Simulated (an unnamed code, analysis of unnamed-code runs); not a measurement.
# Hyperfine coupling of the H centre (neutral interstitial F) in CaF2 (HSE06 on PBE structures), part 2 of 2

Subject: H centre (neutral interstitial F) in CaF2. Wanted: its hyperfine coupling, in one set-up (HSE06 on PBE structures, 24-site cell, PBE lattice, 420 eV, k: 2x2x2 shifted 0.5 0.5 0.5 then the zone centre alone). The model is a cell of 24 host atoms with 1 F put in. The isotropic coupling follows from the spin density at the nucleus, the nuclear g-factor and the total spin. Exact exchange opens the gap, stiffens bonds and lessens the self-interaction error, at many times the cost.

unnamed code; HSE06 on PBE structures, 24-site cell, PBE lattice, 420 eV, k: 2x2x2 shifted 0.5 0.5 0.5 then the zone centre alone.

So far: Starting point; Relaxation, charge 0.

## Step 2: Relaxation, charge 0 (continued)

Level of this step: plane-wave PAW DFT, PBE; relaxation of all atoms of a defect supercell (unnamed code).

Step by step:

| step | energy less that of the first step (eV) | largest force component (eV/Å) |
| --- | --- | --- |
| 1 | 0.0000 | 1.3165 |
| 2 | -0.4963 | 0.6040 |
| 3 | -0.6948 | 0.3913 |
| 4 | -0.7713 | 0.1083 |
| 5 | -0.7831 | 0.0419 |
| 6 | -0.7846 | 0.0388 |
| 7 | -0.7865 | 0.0105 |

The atoms that moved most (Å):

| atom | dx | dy | dz | length |
| --- | --- | --- | --- | --- |
| F25 | 0.275 | -0.275 | 0.275 | 0.477 |
| F3 | 0.209 | -0.209 | 0.209 | 0.362 |
| F11 | 0.089 | 0.103 | -0.103 | 0.171 |
| F20 | -0.103 | 0.103 | 0.089 | 0.171 |
| F8 | -0.103 | -0.089 | -0.103 | 0.170 |
| Ca7 | -0.057 | 0.057 | -0.057 | 0.099 |
| F6 | -0.063 | 0.063 | -0.011 | 0.090 |
| F15 | -0.011 | 0.063 | -0.063 | 0.090 |

The relaxed structure:

```xyz
25
Lattice="0.0000 5.5104 5.5104 5.5104 0.0000 5.5104 5.5104 5.5104 0.0000" Properties=species:S:1:pos:R:3 pbc="T T T"
Ca   -0.0375    0.0264   -0.0375
F     1.3342    1.4209    1.3342
F     4.1399    4.1255    4.1399
Ca    2.7289    2.7927   -0.0374
F     4.1115    4.1543    1.4264
F     6.8252    6.9511    4.1221
Ca    2.6978    0.0574    2.6978
F     4.0300    1.2886    4.0300
F     6.9084    4.2019    6.9084
Ca    5.5226    2.7431    2.7410
F     6.9770    4.2358    4.0301
F     9.5739    6.8678    6.9082
Ca   -0.0374    2.7927    2.7289
F     1.4264    4.1543    4.1115
F     4.1221    6.9511    6.8252
Ca    2.7163    5.5495    2.7163
F     4.1115    6.8389    4.1115
F     6.8252    9.6539    6.8252
Ca    2.7410    2.7431    5.5226
F     4.0301    4.2358    6.9770
F     6.9082    6.8678    9.5739
Ca    5.5226    5.5245    5.5226
F     6.8630    6.9128    6.8630
F     9.6904    9.5960    9.6904
F     5.3401    2.9257    5.3401
```

Neighbours of F25 at the end:

| atom | distance (Å) |
| --- | --- |
| F3 | 2.079 |
| F20 | 2.472 |
| F11 | 2.472 |
| F8 | 2.472 |
| F9 | 2.559 |
| F21 | 2.559 |
| F12 | 2.559 |
| F2 | 2.606 |
| Ca22 | 2.612 |
| Ca10 | 2.612 |
| Ca19 | 2.612 |

Read from the output:

| Property | Result |
| --- | --- |
| free energy | -28322.9748 eV |
| total moment | 1 μB |
| integral of the absolute spin density | 1.077 μB |
| spin contamination | 0.001943 |

The relaxation ends 31 meV an atom lower, with a largest force component of 0.011 eV/Å.

## Step 3: Contact spin densities

The relaxed structure is kept, and the final numbers are taken at the final level and k-points.

This step: plane-wave PAW DFT, HSE06; single point of a defect supercell on the structure relaxed with PBE.

Input file point/input.yaml:

```yaml
crystal:
  lattice:
    - [0.0, 5.51043522, 5.51043522]
    - [5.51043522, 0.0, 5.51043522]
    - [5.51043522, 5.51043522, 0.0]
  atoms:
    - { symbol: Ca, position: [0.002396653, -0.009193007, 0.002396653] }
    - { symbol: F, position: [0.128929483, 0.113195331, 0.128929483] }
    - { symbol: F, position: [0.374333464, 0.3769513, 0.374333464] }
[... 1 atom line left out ...]
    - { symbol: F, position: [0.133300526, 0.125547911, 0.620587809] }
[... 2 atom lines left out ...]
    - { symbol: F, position: [0.116923314, 0.614418186, 0.116923314] }
[... 1 atom line left out ...]
    - { symbol: Ca, position: [-0.003490937, 0.500915999, 0.501291268] }
    - { symbol: F, position: [0.116952254, 0.614399312, 0.651740446] }
[... 2 atom lines left out ...]
    - { symbol: F, position: [0.620587809, 0.125547911, 0.133300526] }
[... 1 atom line left out ...]
    - { symbol: Ca, position: [0.503545882, -0.010612105, 0.503545882] }
    - { symbol: F, position: [0.620545165, 0.12558008, 0.620545165] }
[... 1 atom line left out ...]
    - { symbol: Ca, position: [0.501291268, 0.500915999, -0.003490937] }
    - { symbol: F, position: [0.651740446, 0.614399312, 0.116952254] }
[... 1 atom line left out ...]
    - { symbol: Ca, position: [0.501275863, 0.500927936, 0.501275863] }
[... 2 atom lines left out ...]
    - { symbol: F, position: [0.265467882, 0.703612729, 0.265467882] }
basis:
  ecutwfc: 420
  xc_grid: 2
hamiltonian:
  xc: hse06
kpoints:
  mp_grid: { grid: [1, 1, 1] }
magnetization:
  spin_polarized: true
  initial_magnetization: 1
  spin_locking: { lock_magnetization: hard }
scf:
  occupations: { method: fermi_dirac, width: 0.01 }
  max_iter: 120
output:
  forces: true
  efg: {}
  eigenvalues: true
checkpoint:
  read: "../relax.run"
```

Launch:

```console
$ dft run input.yaml --threads 2 --pin off --max-ram 3768MiB --backend cpu --events-out ev --progress --plain --runs-dir out
```

Numbers of over 12 decimals in the logs are rounded to 6 here.

What it wrote:

```text
[...]
Warning: checkpoint.read: hamiltonian.xc differs: saved pbe, current hse06; the SCF iterates under this deck's functional from the saved state
exact exchange: scf.exx.singularity resolves to wigner_seitz, which cuts the screened interaction at the faces of the exchange supercell's Wigner-Seitz cell, so that each pair interacts once, at the shortest of its separations (the periodic images that this [...]
[...]
Crystal: 25 atoms, lattice volume = 334.648 Å³
Basis set: ecut = 420 eV, 6567 PW (Γ), exchange–correlation on 108×108×108 points (8 copies of the dense FFT grid, shifted against one another)
Bands: 125, of which v1, the nominal top of the filled ones, is band 100 counted from 1 (99 counted from 0)
Symmetry: 2 space group operations
[...]
k-points: 1
[...]
Starting moments: Σ|m| = 1 μB on 25 of 25 sites; this step starts from the density that it was given
[...]
atom   8  F  V_zz =    -1.312758   η = 0.0587   by run symmetry: allowed
[...]
atom  10  Ca V_zz =    -0.629709   η = 0.2520   by run symmetry: allowed
[...]
atom  11  F  V_zz =    -1.313512   η = 0.0586   by run symmetry: allowed
[...]
atom  17  F  V_zz =    +0.702503   η = 0.1635   by run symmetry: allowed
[...]
atom  19  Ca V_zz =    -0.629709   η = 0.2520   by run symmetry: allowed
[...]
atom  20  F  V_zz =    -1.313512   η = 0.0586   by run symmetry: allowed
[...]
atom  22  Ca V_zz =    -0.628037   η = 0.2528   by run symmetry: allowed
[...]
atom  25  F  V_zz =   +38.674801   η = 0.0000   by run symmetry: allowed
[...]
--- Band table (eV) ---
[...]
[key lines of the parts left out:]
Magnetization: 1.0000 μB (100.0000 up, 99.0000 down)
Free energy (F): -28326.695780 eV
Fermi energy:    2.994533 (↑ 6.436227, ↓ 2.992857) eV
```

The job ended after 2.2 min (2 threads of Arm Neoverse N1, shared host; peak memory 0.91 GiB; 4.3 min of CPU time).

Numbers from this step:

| Item | Value |
| --- | --- |
| free energy | -28326.6958 eV |
| total moment | 1 μB |
| integral of the absolute spin density | 1.119 μB |
| spin contamination | 0.005455 |

The largest moments in the atoms' spheres: F25 0.66, F3 0.27, F2 0.03, F9 0.01, F12 0.01, F21 0.01 μB.

Isotropic hyperfine couplings from the contact spin densities (Fermi contact term with core polarisation, no dipolar part), the largest:

| atom | isotope | distance from the centre (Å) | contact spin density (e/Å³) | A (MHz) |
| --- | --- | --- | --- | --- |
| F3 | 19F | 0.79 | 0.541 | 337.3 |
| F25 | 19F | 1.28 | 0.449 | 280.1 |
| F2 | 19F | 3.89 | 0.0589 | 36.7 |
| F11 | 19F | 2.51 | -0.0133 | -8.3 |
| F20 | 19F | 2.51 | -0.0133 | -8.3 |
| F8 | 19F | 2.51 | -0.0133 | -8.3 |
| F9 | 19F | 3.31 | 0.00417 | 2.6 |
| F12 | 19F | 3.31 | 0.00414 | 2.6 |
| F21 | 19F | 3.31 | 0.00414 | 2.6 |
| Ca16 | 43Ca | 3.26 | -0.0508 | 2.3 |

## Step 4: Outcome

```yaml
19f_on_the_interstitial_side_contact_part: 280.1 MHz
19f_on_the_lattice_side_contact_part: 337.3 MHz
integral_of_the_absolute_spin_density: 1.12 μB
time_of_the_whole_chain: 6.4 min on 2 threads
```

In words: 19F on the interstitial side, contact part: computed 280.1 MHz, measured 644.6 MHz; 364.5 MHz (57 %) below the measurement. 19F on the lattice side, contact part: computed 337.3 MHz, measured 619.4 MHz; 282.1 MHz (46 %) below the measurement. Only the isotropic (Fermi contact) part is computed, with core polarisation; no vibrational averaging. Limits: the zone centre alone is a coarse sampling for this cell; the structure comes from another functional than the final numbers; the periodic copies of the defect are only 7.8 Å apart.

[Logs are printed without paths, hosts, clocks, repeated set-up lines and the standing remarks that a program may print on its own settings, such as how far it seeks lower states.]

[Hosts, paths, dates, database ids (printed as entryN), source tags and the programs' standing remarks are cut or masked in the printed files.]

[For some hosts the program warned that the k-mesh of the response run may be too coarse for force constants and the static dielectric constant; such warnings are not shown here.]
